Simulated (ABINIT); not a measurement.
# Ta (Im-3m): electron-phonon coupling, part 5 of 5

Aim: phonons of metallic Ta (Im-3m) and how strongly they couple to the electrons.

ABINIT 10.8.3; DFT LDA, scalar-relativistic, plane waves, PseudoDojo norm-conserving pseudopotentials.

So far, electron-phonon coupling constant: step 10 (electron-phonon sums) 0.907. Also logarithmic mean frequency weighted by the coupling (K): step 10 168. The relaxed cell has a = 3.243 Å (conventional setting).

### Step 11. Coupling on the Fermi surface

The same sum with Gaussians of 0.14 eV shows how far λ hangs on the way of summing.

The input, eph.abi:

```
# electron-phonon driver
optdriver 7
eph_task 1
getwfk_filepath "nscfo_WFK"
getddb_filepath "all_DDB"
getdvdb_filepath "all_DVDB"
ddb_ngqpt 4 4 4
eph_intmeth 1
eph_fsmear 0.005
eph_fsewin 0.15
symdynmat 0
dipdip 0
dipquad 0
quadquad 0
ph_ngqpt 12 12 12
ph_nqshift 1
ph_qshift 0.0 0.0 0.0
ph_intmeth 1
ph_smear 3.0 meV
ph_ndivsm 8
ph_nqpath 6
ph_qpath 
    0.0 0.0 0.0
    0.5 -0.5 0.5
    0.0 0.0 0.5
    0.0 0.0 0.0
    0.25 0.25 0.25
    0.5 -0.5 0.5
prtphdos 0

# basis, mesh and filling
ecut 25.0
ngkpt 24 24 24
nshiftk 1
shiftk 0.0 0.0 0.0
istwfk *1
occopt 7
tsmear 0.01
nband 12
nstep 100
diemac 1000000.0
prtebands 0
prtgsr 0

# cell and atoms
acell 3*1.0 Angstrom
rprim 
    -1.621580444 1.621580444 1.621580444
    1.621580444 -1.621580444 1.621580444
    1.621580444 1.621580444 -1.621580444
ntypat 1
znucl 73
natom 1
typat 1
xred 
    0.0 0.0 0.0
pp_dirpath "./pseudo"
pseudos "Ta.upf"
```

Run with:

```bash
$ OMP_NUM_THREADS=1 mpirun -n 4 abinit eph.abi > eph.log
```

eph.abo, the main output file:

```text
[banners, grids, parts of the stress and lines that vanish by symmetry left out]
- input  file    -> eph.abi
- output file    -> eph.abo
- root for input  files -> ephi
- root for output files -> epho

 Symmetries : space group Im -3 m (#229); Bravais cI (body-center cubic)
================================================================================
 Values of the parameters that define the memory need of the present run
     intxc =       0    ionmov =       0      iscf =       7    lmnmax =       8
     lnmax =       8     mgfft =      24  mpssoang =       4    mqgrid =    3001
     natom =       1  nloc_mem =       1    nspden =       1   nspinor =       1
    nsppol =       1      nsym =      48    n1xccc =    2501    ntypat =       1
    occopt =       7   xclevel =       1
-    mband =          12        mffmem =           1         mkmem =         104
       mpw =         712          nfft =       13824          nkpt =         413
================================================================================
================================================================================

--------------------------------------------------------------------------------
------------- Echo of variables that govern the present computation ------------
--------------------------------------------------------------------------------
-
- outvars: echo of selected default values
-   iomode0 =  0 , fftalg0 =312 , wfoptalg0 =  0
-
- outvars: echo of global parameters not present in the input file
-  max_nthreads =    1
-
 -outvars: echo values of preprocessed input variables --------
            acell      1.8897261259E+00  1.8897261259E+00  1.8897261259E+00 Bohr
              amu      1.80947900E+02
        ddb_ngqpt        4    4    4
           dipdip           0
          dipquad           0
             ecut      2.50000000E+01 Hartree
       eph_fsewin      1.50000000E-01 Hartree
       eph_fsmear      5.00000000E-03 Hartree
      eph_intmeth           1
-          fftalg         312
           istwfk        1    0    0    0    0    0    0    0    0    0
                         0    0    1    0    0    0    0    0    0    0
                         0    0    0    0    0    0    0    0    0    0
                         0    0    0    0    0    0    0    0    0    0
                         0    0    0    0    0    0    0    0    0    0
                       outvar_i_n : Printing only first  50 k-points.
              ixc       -1012
              kpt      0.00000000E+00  0.00000000E+00  0.00000000E+00
                       4.16666667E-02  0.00000000E+00  0.00000000E+00
                       8.33333333E-02  0.00000000E+00  0.00000000E+00
                       1.25000000E-01  0.00000000E+00  0.00000000E+00
                       [...]
                       outvar_i_n : Printing only first  50 k-points.
         kptrlatt       24    0    0      0   24    0      0    0   24
          kptrlen      1.27382344E+02
P           mkmem         104
            natom           1
            nband          12
            ngfft          24      24      24
             nkpt         413
            nstep         100
             nsym          48
           ntypat           1
              occ      2.000000  2.000000  2.000000  2.000000  2.000000  2.000000
                       1.000000  0.000000  0.000000  0.000000  0.000000  0.000000
                       2.000000  2.000000  2.000000  2.000000  2.000000  2.000000
                       1.000000  0.000000  0.000000  0.000000  0.000000  0.000000
                       [...]
                       prtocc : prtvol=0, do not print more k-points.
           occopt           7
        optdriver           7
       ph_intmeth        1
        ph_ndivsm           8
         ph_ngqpt       12   12   12
        ph_nqpath           6
         ph_smear      1.10247967E-04 Hartree
        prtebands           0
           prtgsr           0
         prtphdos           0
         quadquad           0
            rprim     -1.6215804440E+00  1.6215804440E+00  1.6215804440E+00
                       1.6215804440E+00 -1.6215804440E+00  1.6215804440E+00
                       1.6215804440E+00  1.6215804440E+00 -1.6215804440E+00
          spgroup         229
        symdynmat        0
           symrel      1  0  0   0  1  0   0  0  1      -1  0  0   0 -1  0   0  0 -1
                      -1 -1 -1   0  0  1   0  1  0       1  1  1   0  0 -1   0 -1  0
                       0  1  0   1  0  0  -1 -1 -1       0 -1  0  -1  0  0   1  1  1
                       0  0  1  -1 -1 -1   1  0  0       0  0 -1   1  1  1  -1  0  0
                       [...]
            typat      1
              wtk        0.00007    0.00087    0.00087    0.00087    0.00087    0.00087
                         0.00087    0.00087    0.00087    0.00087    0.00087    0.00087
                         0.00043    0.00174    0.00347    0.00347    0.00347    0.00347
                         0.00347    0.00347    0.00347    0.00347    0.00347    0.00347
                       [...]
                       outvars : Printing only first  50 k-points.
            znucl       73.00000

================================================================================

 chkinp: Checking input parameters for consistency.

================================================================================
== DATASET  1 ==================================================================
-   mpi_nproc: 4, omp_nthreads: 1 (-1 if OMP is not activated)

--- !DatasetInfo
iteration_state: {dtset: 1, }
dimensions: {natom: 1, nkpt: 413, mband: 12, nsppol: 1, nspinor: 1, nspden: 1, mpw: 712, }
cutoff_energies: {ecut:  25.0, pawecutdg:  -1.0, }
electrons: {nelect:   1.30000000E+01, charge:   0.00000000E+00, occopt:   7.00000000E+00, tsmear:   1.00000000E-02, }
meta: {optdriver: 7, eph_task: 1, }
...

 mkfilename: getwfk from: nscfo_WFK

 mkfilename: getddb from: all_DDB

 mkfilename: getdvdb from: all_DVDB

- Reading GS states from WFK file: nscfo_WFK
- Reading DDB from file: all_DDB
- Reading DVDB from file: all_DVDB

  ==== Info on the Cryst% object ====
 Real(R)+Recip(G) space primitive vectors, cartesian coordinates (Bohr,Bohr^-1):
 R(1)= -3.0643429  3.0643429  3.0643429  G(1)=  0.0000000  0.1631671  0.1631671
 R(2)=  3.0643429 -3.0643429  3.0643429  G(2)=  0.1631671  0.0000000  0.1631671
 R(3)=  3.0643429  3.0643429 -3.0643429  G(3)=  0.1631671  0.1631671  0.0000000
 Unit cell volume ucvol=  1.1509914E+02 bohr^3
 Angles (23,13,12)=  1.09471221E+02  1.09471221E+02  1.09471221E+02 degrees
 Time-reversal symmetry is present
 Reduced atomic positions [iatom, xred, symbol]:
    1)    0.0000000  0.0000000  0.0000000  Ta

 DDB file with 8 blocks has been read.
- Cannot find dielectric tensor and Born effective charges in DDB file: all_DDB
 Values initialized with zeros.
- Cannot find quadrupole tensor in DDB file: all_DDB
 Values initialized with zeros.
       Homogeneous q point set in the B.Z.
 Grid q points  :       64
  1)   0.00000000E+00  0.00000000E+00  0.00000000E+00
  2)   2.50000000E-01  0.00000000E+00  0.00000000E+00
  3)   5.00000000E-01  0.00000000E+00  0.00000000E+00
  4)  -2.50000000E-01  0.00000000E+00  0.00000000E+00
  5)   0.00000000E+00  2.50000000E-01  0.00000000E+00
  6)   2.50000000E-01  2.50000000E-01  0.00000000E+00
  7)   5.00000000E-01  2.50000000E-01  0.00000000E+00
  8)  -2.50000000E-01  2.50000000E-01  0.00000000E+00
  9)   0.00000000E+00  5.00000000E-01  0.00000000E+00
 10)   2.50000000E-01  5.00000000E-01  0.00000000E+00
 11)   5.00000000E-01  5.00000000E-01  0.00000000E+00
 12)  -2.50000000E-01  5.00000000E-01  0.00000000E+00
 13)   0.00000000E+00 -2.50000000E-01  0.00000000E+00
 14)   2.50000000E-01 -2.50000000E-01  0.00000000E+00
[...]
58)   2.50000000E-01  5.00000000E-01 -2.50000000E-01
 59)   5.00000000E-01  5.00000000E-01 -2.50000000E-01
 60)  -2.50000000E-01  5.00000000E-01 -2.50000000E-01
 61)   0.00000000E+00 -2.50000000E-01 -2.50000000E-01
 62)   2.50000000E-01 -2.50000000E-01 -2.50000000E-01
 63)   5.00000000E-01 -2.50000000E-01 -2.50000000E-01
 64)  -2.50000000E-01 -2.50000000E-01 -2.50000000E-01

 The interatomic forces have been obtained

--- Pseudopotential description ------------------------------------------------
- pspini: atom type   1  psp file is ./pseudo/Ta.upf

   2.81487208E+02                                ecore*ucvol(ha*bohr**3)
--------------------------------------------------------------------------------

 Linear tetrahedron method.
 Mesh step:  10.0 (meV) with npts: 9606
 From emin: -58.1 to emax:  37.9 (eV)
 Number of k-points in the IBZ: 413
 Fermi level:   1.41210912E+01 (eV)
 Total electron DOS at Fermi level in states/eV:   1.26727853E+00
 Total number of electrons at eF:   13.0

- Writing electron DOS to file: epho_EDOS

 ==== Fermi surface info ====
 FS integration done with gaussian method and broadening:  0.1 (meV)
 Total number of k-points in the full mesh: 13824
 For spin: 1
    Number of BZ k-points close to the Fermi surface: 13811 [ 99.9 %]
    Maximum number of bands crossing the Fermi level: 6
    min band: 5
    Max band: 10

 q-point =    0.000000E+00    0.000000E+00    0.000000E+00
 Mode number    Frequency (Ha)  Linewidth (Ha)  Lambda(q,n)
    1        0.000000E+00    0.000000E+00    0.000000E+00
    2        0.000000E+00    0.000000E+00    0.000000E+00
    3        0.000000E+00    0.000000E+00    0.000000E+00

 q-point =    2.500000E-01    0.000000E+00    0.000000E+00
 Mode number    Frequency (Ha)  Linewidth (Ha)  Lambda(q,n)
    1        3.101301E-04    3.337693E-06    3.203213E-01
    2        3.389721E-04    2.515213E-06    2.020572E-01
    3        5.351030E-04    8.643264E-06    2.786316E-01

 q-point =    5.000000E-01    0.000000E+00    0.000000E+00
 Mode number    Frequency (Ha)  Linewidth (Ha)  Lambda(q,n)
    1        4.631234E-04    7.546158E-06    3.247580E-01
    2        6.599442E-04    8.791420E-06    1.863254E-01
    3        7.024933E-04    3.255746E-05    6.089665E-01

 q-point =    2.500000E-01    2.500000E-01    0.000000E+00
 Mode number    Frequency (Ha)  Linewidth (Ha)  Lambda(q,n)
    1        4.548426E-04    7.041569E-06    3.141771E-01
    2        4.978221E-04    9.282791E-06    3.457463E-01
    3        7.267670E-04    8.241701E-06    1.440303E-01

 q-point =    2.500000E-01    2.500000E-01    2.500000E-01
 Mode number    Frequency (Ha)  Linewidth (Ha)  Lambda(q,n)
    1        6.127602E-04    1.420576E-05    3.492294E-01
    2        6.127602E-04    1.420576E-05    3.492294E-01
[...]
q-point =   -2.500000E-01    2.500000E-01    2.500000E-01
 Mode number    Frequency (Ha)  Linewidth (Ha)  Lambda(q,n)
[...]
3        6.947531E-04    1.273041E-05    2.434494E-01

 q-point =    5.000000E-01    5.000000E-01    2.500000E-01
 Mode number    Frequency (Ha)  Linewidth (Ha)  Lambda(q,n)
    1        5.482823E-04    1.475678E-05    4.531172E-01
    2        7.080285E-04    1.328764E-05    2.446661E-01
    3        7.243092E-04    4.498250E-06    7.914491E-02

 q-point =    5.000000E-01    5.000000E-01    5.000000E-01
 Mode number    Frequency (Ha)  Linewidth (Ha)  Lambda(q,n)
    1        8.001881E-04    4.852151E-06    6.994836E-02
    2        8.001881E-04    4.852151E-06    6.994836E-02
    3        8.001881E-04    4.852160E-06    6.994849E-02

 lambda=   0.8366

== END DATASET(S) ==============================================================
================================================================================

 -outvars: echo values of variables after computation
            acell      1.8897261259E+00  1.8897261259E+00  1.8897261259E+00 Bohr
           etotal      0.0000000000E+00
            fcart      0.0000000000E+00  0.0000000000E+00  0.0000000000E+00
           strten      0.0000000000E+00  0.0000000000E+00  0.0000000000E+00
================================================================================
```

Run time: 3.2 min. Hardware: 4 MPI ranks of Intel Xeon Platinum 8375C at 2.90GHz (Ice Lake), shared host; 13 min of CPU time.

Numbers from this step:

| Item | Value |
| --- | --- |
| electron-phonon coupling constant | 0.8366 |
| logarithmic mean frequency weighted by the coupling | 164 K |

Couplings of single modes at the solved wavevectors; frequencies and widths converted from Hartree. Mode couplings:

| q (fractions) | mode | frequency (cm⁻¹) | lambda | linewidth (GHz) |
| --- | --- | --- | --- | --- |
| 0.25 0 0 | 1 | 68.1 | 0.3203 | 21.96 |
| 0.25 0 0 | 2 | 74.4 | 0.2021 | 16.55 |
| 0.25 0 0 | 3 | 117.4 | 0.2786 | 56.87 |
| 0.5 0 0 | 1 | 101.6 | 0.3248 | 49.65 |
| 0.5 0 0 | 2 | 144.8 | 0.1863 | 57.84 |
| 0.5 0 0 | 3 | 154.2 | 0.609 | 214.2 |
| 0.25 0.25 0 | 1 | 99.8 | 0.3142 | 46.33 |
| 0.25 0.25 0 | 2 | 109.3 | 0.3457 | 61.08 |
| 0.25 0.25 0 | 3 | 159.5 | 0.144 | 54.23 |
| 0.25 0.25 0.25 | 1 | 134.5 | 0.3492 | 93.47 |
| 0.25 0.25 0.25 | 2 | 134.5 | 0.3492 | 93.47 |
| 0.25 0.25 0.25 | 3 | 134.5 | 0.3492 | 93.47 |
| -0.25 0.25 0.25 | 1 | 104.1 | 0.4022 | 64.43 |
| -0.25 0.25 0.25 | 2 | 104.1 | 0.4022 | 64.43 |
| -0.25 0.25 0.25 | 3 | 152.5 | 0.2434 | 83.76 |
| 0.5 0.5 0.25 | 1 | 120.3 | 0.4531 | 97.09 |
| 0.5 0.5 0.25 | 2 | 155.4 | 0.2447 | 87.43 |
| 0.5 0.5 0.25 | 3 | 159 | 0.0791 | 29.6 |
| 0.5 0.5 0.5 | 1 | 175.6 | 0.0699 | 31.93 |
| 0.5 0.5 0.5 | 2 | 175.6 | 0.0699 | 31.93 |
| 0.5 0.5 0.5 | 3 | 175.6 | 0.0699 | 31.93 |

ω_log is not in the output file: it is worked out here from the mode couplings with the weights of the stars. The run also writes an interpolated α²F; it is smeared by 3 meV, which distorts soft spectra, and is not used here.

λ sums to 0.84 on the q mesh, where the acoustic modes at Γ count as zero, against 0.91 by tetrahedra; the strongest single coupling, 0.61, is that of mode 3 at q = (0.5 0 0).

### Step 12. Electron-phonon sums

The same sum with Gaussians of 0.27 eV shows how far λ hangs on the way of summing.

Changes to eph.abi since step 11:

```diff
@@ -8,3 +8,3 @@
 eph_intmeth 1
-eph_fsmear 0.005
+eph_fsmear 0.01
 eph_fsewin 0.15
```

eph.abo, the main output file:

```text
[banners, grids, parts of the stress and lines that vanish by symmetry left out]
- input  file    -> eph.abi
- output file    -> eph.abo
- root for input  files -> ephi
[...]
Symmetries : space group Im -3 m (#229); Bravais cI (body-center cubic)
[...]
mpw =         712          nfft =       13824          nkpt =         413
[...]
== DATASET  1 ==================================================================
[...]
cutoff_energies: {ecut:  25.0, pawecutdg:  -1.0, }
[...]
Total number of k-points in the full mesh: 13824
[...]
lambda=   0.9041
[...]
fcart      0.0000000000E+00  0.0000000000E+00  0.0000000000E+00
           strten      0.0000000000E+00  0.0000000000E+00  0.0000000000E+00
================================================================================

[key lines of the parts left out:]
Fermi level:   1.41210912E+01 (eV)
```

Run time: 3.2 min. Hardware: 4 MPI ranks; 13 min of CPU time.

This step gave:

```yaml
electron_phonon_coupling_constant: 0.9041
logarithmic_mean_frequency_weighted_by_the_coupling: 164.4 K
```

Couplings of single modes at the solved wavevectors; frequencies and widths converted from Hartree. Mode couplings:

| q (fractions) | mode | frequency (cm⁻¹) | lambda | linewidth (GHz) |
| --- | --- | --- | --- | --- |
| 0.25 0 0 | 1 | 68.1 | 0.3176 | 21.77 |
| 0.25 0 0 | 2 | 74.4 | 0.2497 | 20.45 |
| 0.25 0 0 | 3 | 117.4 | 0.2767 | 56.47 |
| 0.5 0 0 | 1 | 101.6 | 0.3646 | 55.74 |
| 0.5 0 0 | 2 | 144.8 | 0.1822 | 56.55 |
| 0.5 0 0 | 3 | 154.2 | 0.5555 | 195.4 |
| 0.25 0.25 0 | 1 | 99.8 | 0.3681 | 54.28 |
| 0.25 0.25 0 | 2 | 109.3 | 0.3862 | 68.23 |
| 0.25 0.25 0 | 3 | 159.5 | 0.187 | 70.39 |
| 0.25 0.25 0.25 | 1 | 134.5 | 0.4078 | 109.1 |
| 0.25 0.25 0.25 | 2 | 134.5 | 0.4078 | 109.1 |
| 0.25 0.25 0.25 | 3 | 134.5 | 0.4078 | 109.1 |
| -0.25 0.25 0.25 | 1 | 104.1 | 0.3753 | 60.13 |
| -0.25 0.25 0.25 | 2 | 104.1 | 0.3753 | 60.13 |
| -0.25 0.25 0.25 | 3 | 152.5 | 0.2247 | 77.32 |
| 0.5 0.5 0.25 | 1 | 120.3 | 0.4213 | 90.29 |
| 0.5 0.5 0.25 | 2 | 155.4 | 0.3007 | 107.5 |
| 0.5 0.5 0.25 | 3 | 159 | 0.1017 | 38.04 |
| 0.5 0.5 0.5 | 1 | 175.6 | 0.1146 | 52.29 |
| 0.5 0.5 0.5 | 2 | 175.6 | 0.1146 | 52.29 |
| 0.5 0.5 0.5 | 3 | 175.6 | 0.1146 | 52.29 |

ω_log is not in the output file: it is worked out here from the mode couplings with the weights of the stars. The run also writes an interpolated α²F; it is smeared by 3 meV, which distorts soft spectra, and is not used here.

λ sums to 0.90 on the q mesh, where the acoustic modes at Γ count as zero, against 0.91 by tetrahedra; the strongest single coupling, 0.56, is that of mode 3 at q = (0.5 0 0).

### Step 13. The ways of summing compared

On a dense enough mesh, tetrahedra and narrow Gaussians give the same coupling.

λ by way of summing:

| Fermi-surface sums | lambda (q mesh) | ω_log (K) | CPU time (s) |
| --- | --- | --- | --- |
| tetrahedra | 0.907 | 167.9 | 502.1 |
| Gaussian 0.005 Ha | 0.8366 | 164 | 763.4 |
| Gaussian 0.01 Ha | 0.9041 | 164.4 | 763.4 |

An estimate of Tc was made after this but is left out: it hangs exponentially on λ, which these sums or this cell don't settle.

On the q mesh λ spans 0.84 to 0.91, so the totals agree within 8 %; the q mesh is not tested by this.

### Step 14. Summary of results

* space group after relaxation: Im-3m
* volume per atom: 17.1 Å³
* q mesh: 4×4×4
* lowest mode on the q mesh (acoustic ones at the zone centre apart): 68.2 cm⁻¹
* zero-point energy per atom: 22.3 meV
* heat capacity at 300 K: 24.2 J/(mol atoms K)
* vibrational entropy at 300 K: 40.4 J/(mol atoms K)
* electron-phonon coupling constant: 0.907
* logarithmic mean frequency weighted by the coupling: 167.9 K
* density of states at the Fermi level: 1.27 states/eV/cell
* imaginary modes on the q mesh: none

**Reading.** The electron-phonon coupling of Ta (Im-3m) is intermediate, λ = 0.91 with ω_log = 168 K; the meshes were not tested. Ta (Im-3m) is dynamically stable on the 4×4×4 mesh; its spectrum reaches 176 cm⁻¹. The base run prints -0.59 GPa, mostly the error of a finite basis; the relaxation, with a smoothed and higher cutoff, had brought the cell to rest. These are harmonic frequencies at zero temperature: anharmonic shifts and linewidths and thermal expansion are left out. Spin-orbit coupling is left out, which can matter for the heavy elements here. In a metal the frequencies hang on the k mesh and the smearing, most of all near Kohn anomalies. The relaxed cell is 5 % smaller in volume than the measured one, and all results belong to that cell.

[Host names and launcher messages were left out of these logs when they were recorded.]

[Logs are printed without paths, hosts, clocks, repeated set-up lines and the standing remarks that a program may print on its own settings, such as how far it seeks lower states.]

[Hosts, paths, dates, database ids (printed as entryN), source tags and the programs' standing remarks are cut or masked in the printed files.]
